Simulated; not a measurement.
# How the gap and the level of V_O in ZrO2 (P2_1/c) follow the exchange fraction

Aim: the (+1/0) level of V_O in ZrO2 (P2_1/c) as a function of the share of exact exchange, with the cost of each choice. The model is a cell of 96 host atoms with 1 O taken out; the atoms are relaxed once and then held.

Program: an electronic-structure code. Level of theory: plane-wave PAW DFT; relaxations with PBEsol, then single points with PBEsol and PBE0 form with several shares of exact exchange, on supercells at fixed charge in a uniform background. Results are calculated unless marked as measured.

## 1. Starting point

The cell holds 95 atoms: 32 Zr and 63 O. Cell: a = 10.256 Å, b = 10.422 Å, c = 10.592 Å, α = 90.0°, β = 99.6°, γ = 90.0°. It derives from ZrO2 (space group P2_1/c). Nearest the centre at fractional (0.465, 0.418, 0.579): Zr14 at 2.05 Å, Zr87 at 2.06 Å, Zr1 at 2.15 Å, O10 at 2.54 Å, O76 at 2.58 Å, O11 at 2.80 Å, O23 at 2.80 Å, O65 at 2.83 Å. The cell carries charge +1.

Screening for the image-charge correction: ε∞ = principal values (5.00, 5.46, 5.47), ε0 = principal values (16.87, 21.49, 23.56), computed on the host (DFPT, PBEsol).

The cell's shortest repeat is 10.3 Å.

## 2. Relaxing both charge states, PBEsol

The study needs fixed structures, so each charge is relaxed once, at one point at (¼, ¼, ¼), from small random displacements that break the symmetry of the site.

Input file qp1_M1.relax/input.yaml:

```yaml
crystal:
  lattice:
    - [5.12790832, 0.0, -0.0071125]
    - [0.0, 5.21122792, 0.0]
    - [-0.87669963, 0.0, 5.2229316]
  atoms:
    - { symbol: Zr, position: [0.722848, 0.956728, 0.790526] }
    - { symbol: Zr, position: [0.722848, 0.543272, 0.290526] }
    - { symbol: Zr, position: [0.277152, 0.456728, 0.709474] }
    - { symbol: Zr, position: [0.277152, 0.043272, 0.209474] }
    - { symbol: O, position: [0.069978, 0.163525, 0.841347] }
    - { symbol: O, position: [0.069978, 0.336475, 0.341347] }
    - { symbol: O, position: [0.551339, 0.257718, 0.020487] }
    - { symbol: O, position: [0.448661, 0.757718, 0.479513] }
    - { symbol: O, position: [0.551339, 0.242282, 0.520487] }
    - { symbol: O, position: [0.448661, 0.742282, 0.979513] }
    - { symbol: O, position: [0.930022, 0.663525, 0.658653] }
    - { symbol: O, position: [0.930022, 0.836475, 0.158653] }
  supercell: [2, 2, 2]
  defects: [{ vacancy: 23 }]
total_charge: 1
basis:
  ecutwfc: 420
  xc_grid: 2
hamiltonian:
  xc: pbesol
  pseudopotentials: { kind: paw, paw: { folder: soft_1 }, xc_functional: pbe }
kpoints:
  mp_grid: { grid: [1, 1, 1], shift: [0.25, 0.25, 0.25] }
magnetization:
  spin_polarized: true
  initial_magnetization: 1
  spin_locking: { lock_magnetization: hard }
scf:
  occupations: { method: fixed }
  max_iter: 60
output:
  forces: true
  charged_corrections:
    epsilon: [[5.4, 0.0, 0.17], [0.0, 5.46, 0.0], [0.17, 0.0, 5.07]]
    static_epsilon: [[23.33, 0.0, 1.23], [0.0, 21.49, 0.0], [1.23, 0.0, 17.1]]
    defect_position: [0.465011, 0.418238, 0.579327]
relax:
  f_tol: 0.015
  max_steps: 60
  random_displacement: { amplitude: 0.04, seed: 9698 }
checkpoint:
  write: "../qp1_M1.relax.run"
  compress: false
  write_wavefunctions: true
  write_every: 100000
```

On the command line:

```
$ dft run input.yaml --threads 32 --pin off --max-ram 84787MiB --backend cuda --events-out ev --progress --plain --runs-dir out --max-vram 78GiB
```

Numbers of over 12 decimals in the logs are rounded to 6 here.

Output:

```text
[... repeated set-up lines and file paths are left out, and long positions are rounded to six places ...]
Engine: dft, aarch64-unknown-linux-gnu
Pseudopotentials: kind: paw
Pseudopotential: Zr, paw, valence charge 12, recommended cutoff 420 eV (normal), soft_1/Zr.paw
Pseudopotential: O, paw, valence charge 6, recommended cutoff 420 eV (normal), soft_1/O.paw
Functional definition: PBEsol
  exchange = pbesol_x
  correlation = pbesol_c
[...]
Crystal: 95 atoms, lattice volume = 1116.307 Å³
Basis set: ecut = 420 eV, 21833 PW (Γ), exchange–correlation on 144×144×144 points (8 copies of the dense FFT grid, shifted against one another)
Bands: 476, of which v1, the nominal top of the filled ones, is band 381 counted from 1 (380 counted from 0)
Symmetry: 1 space group operations
k-points: 1
Non-local potential: Zr, projectors of the file, l = 0: 3, l = 1: 2, l = 2: 2, l = 3: 1
Non-local potential: O, projectors of the file, l = 0: 2, l = 1: 2, l = 2: 1
PAW form: soft (Blöchl's): semilocal exchange-correlation on the pseudo side does not see the compensation charge
PAW frozen core: Zr, regenerated for the run's functional, and the local potential with it (the file was generated under x = pbe(κ = 0.804, μ = 0.219515), c = pbe(β = 0.066725))
PAW frozen core: O, regenerated for the run's functional, and the local potential with it (the file was generated under x = pbe(κ = 0.804, μ = 0.219515), c = pbe(β = 0.066725))
PAW one-centre angular grid: Zr, 590 points (default); XC on 64 Gauss nodes
PAW one-centre angular grid: O, 110 points (default); XC on 64 Gauss nodes
Initial density: superposition of atomic densities (chi_scale 0.1, normalization cell, long waves kept (reshape's long-wave potential 0.28 eV rms))
Starting moments: Σ|m| = 1 μB on 95 of 95 sites
Initial wavefunctions: pseudopotential atomic-orbital guess
[...]
Functional: x = pbesol(κ = 0.804, μ = 0.123457), c = pbesol(β = 0.046)
SCF iter   1: F=—  HF=-167636.844583 eV  |Δ(HF+E_count)|=         —  Δρ=2.68e-2 (↑2.64e-2 ↓2.68e-2)  dr2=2.95e1  dr2_m=7.33e-2  M=1.000 μB ∫|m|=1.062 μB  Hψ=2918
preconditioner: auto → Resta (q_TF=auto, 2.560 Å⁻¹)  ε∞=4.1  [insulator: Δε(μ)=1.447 eV  Ē_g=16.768 eV  n_scr=316 (ndim 8)  ℏωp=29.3 eV  f_vac=0.000  ε∞_Penn≈4.1]
spin=Collinear: Resta preconditioning applied to the charge; magnetization (m = ρ↑ − ρ↓) channel mixes plain (no charge-response kernel on spin).
SCF iter   2: F=—  HF=-167634.812119 eV  |Δ(HF+E_count)|=    2.03e0  Δρ=1.97e-2 (↑1.95e-2 ↓1.97e-2)  dr2=1.57e1  dr2_m=3.98e-2  M=1.000 μB ∫|m|=1.055 μB  Hψ=1028
[...]
SCF iter  10: F=-167632.767265 eV  HF=-167632.767265 eV  |Δ(HF+E_count)|=   2.43e-6  Δρ=4.49e-6 (↑4.49e-6 ↓4.48e-6)  dr2=7.65e-7  dr2_m=2.24e-9  M=1.000 μB ∫|m|=1.041 μB  Hψ=2621
SCF 1 converged in 10 iterations: F = -167632.767265 eV  dr2 = 7.65e-7
[...]
relax step   1: F+E_penalty+E_count = -167632.76726520 eV  Δ(F+E_penalty+E_count) = +0.000e0 eV  max|allowed force component| = 1.877e0 eV/Å  Δτ_max = 0.0000 Å  (10 SCF iters, dr2 threshold 5.63e-6 eV, accepted)
[...]
relax step   2: F+E_penalty+E_count = -167634.15875479 eV  Δ(F+E_penalty+E_count) = -1.391e0 eV  max|allowed force component| = 1.312e0 eV/Å  Δτ_max = 0.1905 Å  (6 SCF iters, dr2 threshold 1.00e-4 eV, accepted)
[...]
relax step   4: F+E_penalty+E_count = -167634.70914972 eV  Δ(F+E_penalty+E_count) = -6.648e-3 eV  max|allowed force component| = 5.907e-2 eV/Å  Δτ_max = 0.0580 Å  (8 SCF iters, dr2 threshold 3.61e-7 eV, accepted)
[...]
relax step   6: F+E_penalty+E_count = -167634.71007626 eV  Δ(F+E_penalty+E_count) = -8.613e-5 eV  max|allowed force component| = 3.681e-3 eV/Å  Δτ_max = 0.0058 Å  (5 SCF iters, accepted)
[...]
NSCF: frozen V_eff on 1 k-points
[...]
SCF converged after 5 iterations
Magnetization: 1.0000 μB (381.0000 up, 380.0000 down)
Absolute magnetization: 1.0427 μB (∫|ρ↑−ρ↓|, with the PAW one-centre terms)
Spin contamination: 0.0018 ħ² per cell (⟨S²⟩ above its minimum at these occupations)
Per-site moments (μB) at R_I (Å): [(0.061069, 0.842573), (0.0010033, 0.844611), (0.00227354, 0.845728), [... 6 left out ...]
Free energy (F): -167634.710076 eV
Harris-Foulkes:  -167634.710076 eV  (|F-HF|=4.02e-9)
Internal energy: -167634.710076 eV  (E = F + TS)
E sigma→0 (E₀):  -167634.710076 eV
Fermi energy:    12.865101 (↑ 12.865101, ↓ 10.269833) eV
--- Per-component energies (eV) ---
  E_band       = -2997.652950
  E_kinetic    = 20760.705772
  E_local      = -39807.907242  (includes V_loc(G=0)·N_el)
  E_nonlocal   = 5664.870773
  E_hartree    = 13873.982088
  E_xc         = -9417.215999
  E_vxc        = -11612.190781  (∫ρ·V_xc dr)
  E_paw        = -102979.169690  (= ΣΔE_a)
  E_vpaw       = -5751.144419  (= ΣTr[D̂ρ^β])
  E_aug_tail   = 0.048193  (compensation charges beyond the density's cutoff)
  E_ewald      = -55737.550182
  E_core_change = 7.526210  (= ΣΔE_core)
  E_smearing   = -0.000000  (= −TS)
  E_closure    = -0.000000  (closes the sum)
  E_deformation_potential = 20.338700  (in the stress; not in F)
  Σ components = -167634.710076   (vs F -167634.710076, Δ=0.00e0)
--- Forces (eV/Å), atoms counted from 1 ---
  atom   1  Zr     0.00200310    -0.00326200     0.00350026
  atom   2  Zr    -0.00040646     0.00039356     0.00368022
  [... 4 atoms left out ...]
  [... 89 more lines of this table ...]
  max |Σ_I F_I| component: 4.49e-5 eV/Å
--- Charged-cell corrections in eV (Makov–Payne, q = +1.000 e, ε = [[23.330, 0.000, 1.230], [0.000, 21.490, 0.000], [1.230, 0.000, 17.100]]) ---
  F (periodic)     = -167634.710076  (uncorrected; the corrections below are reported, never added to it)
  E_corr1          = +0.095665  (monopole, q²α_M/2ε̄L, of the cell on which ε is isotropic)
  F Makov-Payne    = -167634.614411  (F + E_corr1; no measured alignment; for a localised charge, not one spread in a band: unchecked)
  no potential alignment in this run, which stands beside a crystal: run the host's input off dft write-host-input, and read the two finished runs by dft place-levels (neither reads a slab, a wire or a sheet, whose cell leaves a vacuum)
--- Band table (eV) ---
  k-point 0 ↑: bands = ["-37.0587", "-36.9712", "-36.9683", "-36.9451", "-36.9273", "-36.9245", "-36.9151", "-36.9091", "-36.9032", [... rest cut ...]
  k-point 0 ↓: bands = ["-37.0030", "-36.9675", "-36.9473", "-36.9261", "-36.9242", "-36.9138", "-36.9084", "-36.9032", "-36.9000", [... rest cut ...]
--- Relaxed structure (6 steps of the walk, 6 accepted, 0 SCFs on fresh bases) ---
  F+E_penalty+E_count = -167634.71007626 eV   max|allowed force component| = 3.681e-3 eV/Å
  atoms:
    - { symbol: Zr, position: [0.358886, 0.482988, 0.388839] }
    - { symbol: Zr, position: [0.360656, 0.270772, 0.145404] }
    [... 4 atoms left out ...]
  [... 89 more lines of this table ...]
```

It took 9 s on 1 × NVIDIA GB200 with 32 threads of Arm Neoverse V2, shared host; peak memory 2.1 GiB; 25 s of CPU time.

Step by step:

| step | energy less that of the first step (eV) | largest force component (eV/Å) |
| --- | --- | --- |
| 1 | 0.0000 | 1.8766 |
| 2 | -1.3915 | 1.3125 |
| 3 | -1.9352 | 0.0760 |
| 4 | -1.9419 | 0.0591 |
| 5 | -1.9427 | 0.0153 |
| 6 | -1.9428 | 0.0037 |

The atoms that moved most (Å, from the sites as typed, ahead of the random displacement):

| atom | dx | dy | dz | length |
| --- | --- | --- | --- | --- |
| O10 | 0.174 | -0.005 | 0.052 | 0.182 |
| O23 | 0.054 | 0.103 | -0.117 | 0.165 |
| O89 | -0.041 | -0.101 | 0.032 | 0.114 |
| Zr14 | -0.061 | -0.080 | 0.040 | 0.108 |
| Zr87 | 0.093 | 0.041 | 0.016 | 0.103 |
| O65 | 0.010 | 0.065 | -0.061 | 0.089 |
| O76 | -0.013 | -0.033 | 0.076 | 0.084 |
| Zr1 | -0.015 | 0.049 | -0.066 | 0.084 |

The atoms nearest to the centre after the run:

| atom | distance (Å) |
| --- | --- |
| Zr14 | 2.158 |
| Zr87 | 2.161 |
| Zr1 | 2.231 |
| O10 | 2.365 |
| O76 | 2.502 |
| O23 | 2.647 |
| O89 | 2.740 |
| O65 | 2.753 |
| O11 | 2.755 |

| charge | moment set (μB) | steps | largest displacement (Å) | time |
| --- | --- | --- | --- | --- |
| 0 | 0 | 7 | 0.09 | 7.3 s |
| +1 | 1 | 6 | 0.18 | 9 s |

The relaxation ends 20 meV an atom lower than the displaced start, with a largest force component of 0.0037 eV/Å.

## 3. First setting: 0 (PBEsol)

Exact exchange opens the gap of the host. A level of a localised state need not follow either band edge, so its distance to each edge changes. The single points sample the zone centre alone.

Input file qp1_M1.a0/input.yaml:

```yaml
crystal:
  checkpoint: "../qp1_M1.relax.run"
  host: checkpoint
total_charge: 1
basis:
  ecutwfc: 420
  xc_grid: 2
hamiltonian:
  xc: pbesol
  pseudopotentials: { kind: paw, paw: { folder: soft_1 }, xc_functional: pbe }
kpoints:
  mp_grid: { grid: [1, 1, 1] }
magnetization:
  spin_polarized: true
  initial_magnetization: 1
  spin_locking: { lock_magnetization: hard }
scf:
  occupations: { method: fixed }
  max_iter: 60
output:
  forces: true
  charged_corrections:
    epsilon: [[5.4, 0.0, 0.17], [0.0, 5.46, 0.0], [0.17, 0.0, 5.07]]
    static_epsilon: [[23.33, 0.0, 1.23], [0.0, 21.49, 0.0], [1.23, 0.0, 17.1]]
    defect_position: [0.465011, 0.418238, 0.579327]
  eigenvalues: true
  eigenstates: { localisation: true }
  efg: {}
checkpoint:
  read: "../qp1_M1.relax.run"
  write: "../qp1_M1.a0.run"
  compress: false
  write_wavefunctions: false
  write_every: 100000
```

Output:

```text
[...]
crystal.checkpoint: the structure is that of <dir>, a `relax` run, at its step 6: its result, under pbesol at a charge of 1 e; 95 atoms read, 0 with a starting moment; crystal.structure_sha256 for this input is
Zr: output.efg is read without spin–orbit coupling, which moves field gradients at and beside such atoms by some per cent and up to a factor of two; PAW files take it under magnetization.noncollinear and magnetization.spin_orbit
[...]
device memory: the entry about to start is reckoned to put 6.8 GiB on a device that reports 174.4 GiB free (of which the cap on the GPU budget leaves the run 78.0 GiB)
GPU FFT provider: cuFFT
GPU libraries: cuBLAS 13.8.1, cuFFT 12.4.0, cuSOLVER 12.3.2
GPU matrix products: emulated (plane waves: as basis.precision tells), large ones in fixed point in workspaces of 1.00 GiB
Crystal: 95 atoms, lattice volume = 1116.307 Å³
Basis set: ecut = 420 eV, 21833 PW (Γ), exchange–correlation on 144×144×144 points (8 copies of the dense FFT grid, shifted against one another)
Bands: 476, of which v1, the nominal top of the filled ones, is band 381 counted from 1 (380 counted from 0)
[... 1 set-up line as in the run before ...]
[...]
k-points: 1
[...]
Starting moments: Σ|m| = 1 μB on 95 of 95 sites; this step starts from the density that it was given
[...]
GPU buffer pool allocated for 373248 grid points (all kernels)
GPU transforms: local potential and band sums: pruned to the plane-wave sphere, on 72×72×72
[...]
iter 1 solved again at ethr=2.98e-7 eV; its pass at ethr=3.10e-3 eV (dr2=2.27e-3 eV) is discarded
[...]
SCF iter   7: F=-167634.442579 eV  HF=-167634.442579 eV  |Δ(HF+E_count)|=   2.26e-8  Δρ=4.17e-7 (↑4.17e-7 ↓4.14e-7)  dr2=7.55e-9  dr2_m=2.46e-10  M=1.000 μB ∫|m|=1.046 μB  Hψ=4285
SCF 1 converged in 7 iterations: F = -167634.442579 eV  dr2 = 7.55e-9
[...]
SCF converged after 7 iterations
Stability checked in part: among states of this total moment the steps that led to this state did not find it unstable. No probe was made; neither looks for a lower state of another moment (fixed_total_moment; see scf.lower_state_search)
Magnetization: 1.0000 μB (381.0000 up, 380.0000 down)
Absolute magnetization: 1.0507 μB (∫|ρ↑−ρ↓|, with the PAW one-centre terms)
[...]
Per-site moments (μB) at R_I (Å): [(0.059994, 0.842573), (0.00125435, 0.844611), (0.00208585, 0.845728), [... 6 left out ...]
Free energy (F): -167634.442579 eV
[...]
Internal energy: -167634.442579 eV  (E = F + TS)
E sigma→0 (E₀):  -167634.442579 eV
Fermi energy:    12.832623 (↑ 12.832623, ↓ 10.362785) eV
[...]
--- Forces (eV/Å), atoms counted from 1 ---
  atom   1  Zr     0.02632978    -0.02369413    -0.00155617
  atom   2  Zr     0.02988676     0.01796353     0.01200812
  [... 4 atoms left out ...]
  [... 89 more lines of this table ...]
  max |Σ_I F_I| component: 2.82e-5 eV/Å
--- PAW observables at the nuclei: V_zz in 10²¹ V/m², potentials from the cell's mean, atoms counted from 1 ---
  atom   1  Zr V_zz =   +10.017224   η = 0.8361   by run symmetry: allowed
            electrostatic potential = -5925.866324 V   contact ρ = 507900.997566 e/Å³   contact ρ_s (e/Å³): all electrons +0.529341, valence +0.629966
  [...]
F Makov-Payne    = n/a  (the rows are of the electrons' constant alone; dft place-levels tells what screens the charge)
[...]
--- Band table (eV) ---
[...]
```

Run time: 5.1 s. Hardware: 1 × NVIDIA GB200 with 32 threads; peak memory 1.8 GiB.

Both charges and the host at this setting go to place-levels, which corrects for the image charge and aligns the potentials.

Input file levels.a0.yaml:

```yaml
host:
  run: host.a0.run
states: [q0.a0.run, qp1_M1.a0.run]
geometry_from:
  q0.a0.run: q0.relax.run
  qp1_M1.a0.run: qp1_M1.relax.run
  host.a0.run: host.relax.run
chemical_potentials:
  O:
    energy: -558.291301
    dataset: <sha256 of the dataset>
```

On the command line:

```
$ dft place-levels levels.a0.yaml -- --threads 32 --pin off --max-ram 84787MiB
```

Output:

```text
(+1/0) 3.003 eV above the valence edge, 0.587 eV under the conduction edge
formation energy of charge +1: +3.183 eV with the Fermi level at the valence edge
formation energy of charge 0: +6.186 eV with the Fermi level at the valence edge
  edges by pbesol, gap 3.590 eV; the host is sampled to repeats of 10.26 Å
  the defect's cells are sampled to repeats of 10.26 Å, like sampling
  charge +1: -167634.4329 eV with its correction of +0.010 eV, at epsilon [[23.33, 0, 1.23], [0, 21.49, 0], [1.23, 0, 17.1]], aligned at sites: -0.0860 eV, mean over 49 atomic sites at or beyond 5.13 Å from the defect at [0.4650, 0.4182, 0.5793], with [...]
  charge 0: +0.000 eV for its dipole among its images, +0.002 omitted
  of states[1] (qp1_M1.a0.run): how wide its charge is, is not read beside other atoms or cores, and a band state would take no correction. [...]
  of states[0] (q0.a0.run): its only k-point is the zone centre, where a defect's energies can be off by tenths of an eV or more: see "From the zone centre to a mesh" in the quickstart
```

It took 0.17 s on 32 threads.

At this setting the gap is 3.590 eV and (+1/0) lies 3.003 eV above the valence top.

## 4. The other settings

From the second setting on only the share changes; the first is PBEsol, whose semilocal part differs from that of the hybrids. The next input; the others follow the same pattern (0.2, 0.25, 0.3 and 0.4):

qp1_M1.a10/input.yaml, as its differences from qp1_M1.a0/input.yaml of step 3:

```diff
@@ -8,4 +8,4 @@
 hamiltonian:
-  xc: pbesol
-  pseudopotentials: { kind: paw, paw: { folder: soft_1 }, xc_functional: pbe }
+  xc: { preset: pbe0, exx: 0.1 }
+  pseudopotentials: { kind: paw, paw: { folder: soft_1 } }
 kpoints:
@@ -30,3 +30,3 @@
   read: "../qp1_M1.relax.run"
-  write: "../qp1_M1.a0.run"
+  write: "../qp1_M1.a10.run"
   compress: false
```

## 5. Result against cost

Times of the states on 1 × NVIDIA GB200 with 32 threads of Arm Neoverse V2, shared host; the host is run again at each setting:

| share of exact exchange | gap (eV) | (+1/0) above the valence top (eV) | under the conduction bottom (eV) | time, both charge states | time, host and placing | peak memory of a state (GiB) |
| --- | --- | --- | --- | --- | --- | --- |
| 0 (PBEsol) | 3.590 | 3.003 | 0.587 | 6.9 s | 3.9 s | 1.8 |
| 0.1 | 4.572 | 3.583 | 0.988 | 32 s | 93 s | 2.5 |
| 0.2 | 5.506 | 4.187 | 1.318 | 29 s | 1.7 min | 2.5 |
| 0.25 | 5.982 | 4.494 | 1.488 | 30 s | 2 min | 2.8 |
| 0.3 | 6.465 | 4.804 | 1.661 | 36 s | 95 s | 2.7 |
| 0.4 | 7.449 | 5.434 | 2.015 | 33 s | 1.8 min | 2.6 |

## 6. Summary of results

```yaml
plus_1_over_0_level_0_pbesol: 3.00 eV
plus_1_over_0_level_0p1: 3.58 eV
plus_1_over_0_level_0p2: 4.19 eV
plus_1_over_0_level_0p25: 4.49 eV
plus_1_over_0_level_0p3: 4.80 eV
plus_1_over_0_level_0p4: 5.43 eV
slope_of_the_gap_among_the_hybrids: 0.96 eV per 0.1 of exact exchange
```

**Reading.** From a share of 0 (PBEsol) to 0.4 the gap opens from 3.59 to 7.45 eV and (+1/0) moves from 3.00 to 5.43 eV above the valence top. Among the hybrids, by fitted slopes, the level takes 64 % of the gap's opening, between the two edges, as a localised state does. The atoms were held at the semilocal structure, so a distortion that exact exchange would bring is missing. The program warns that hybrid band edges depend on the exchange mesh, which was not varied here; the gaps and slopes may carry that error. Only the charges 0 and +1 were run, each from one start, so (+1/0) need not be a change between stable states. Limits: sampling at the zone centre alone can move energies of charged and open-shell states by tenths of an eV or more in cells of this size; the structures are those of PBEsol; force components of up to 0.41 eV/Å remain in a run at the final settings.

[Logs are printed without paths, hosts, clocks, repeated set-up lines and the standing remarks that a program may print on its own settings, such as how far it seeks lower states.]

[Hosts, paths, dates, database ids (printed as entryN), source tags and the programs' standing remarks are cut or masked in the printed files.]

[Where a table of states has a column of steps, it counts the stored structures, which are thinned; the runs took as many ionic steps or more.]

[For some hosts the program warned that the k-mesh of the response run may be too coarse for force constants and the static dielectric constant; such warnings are not shown here.]
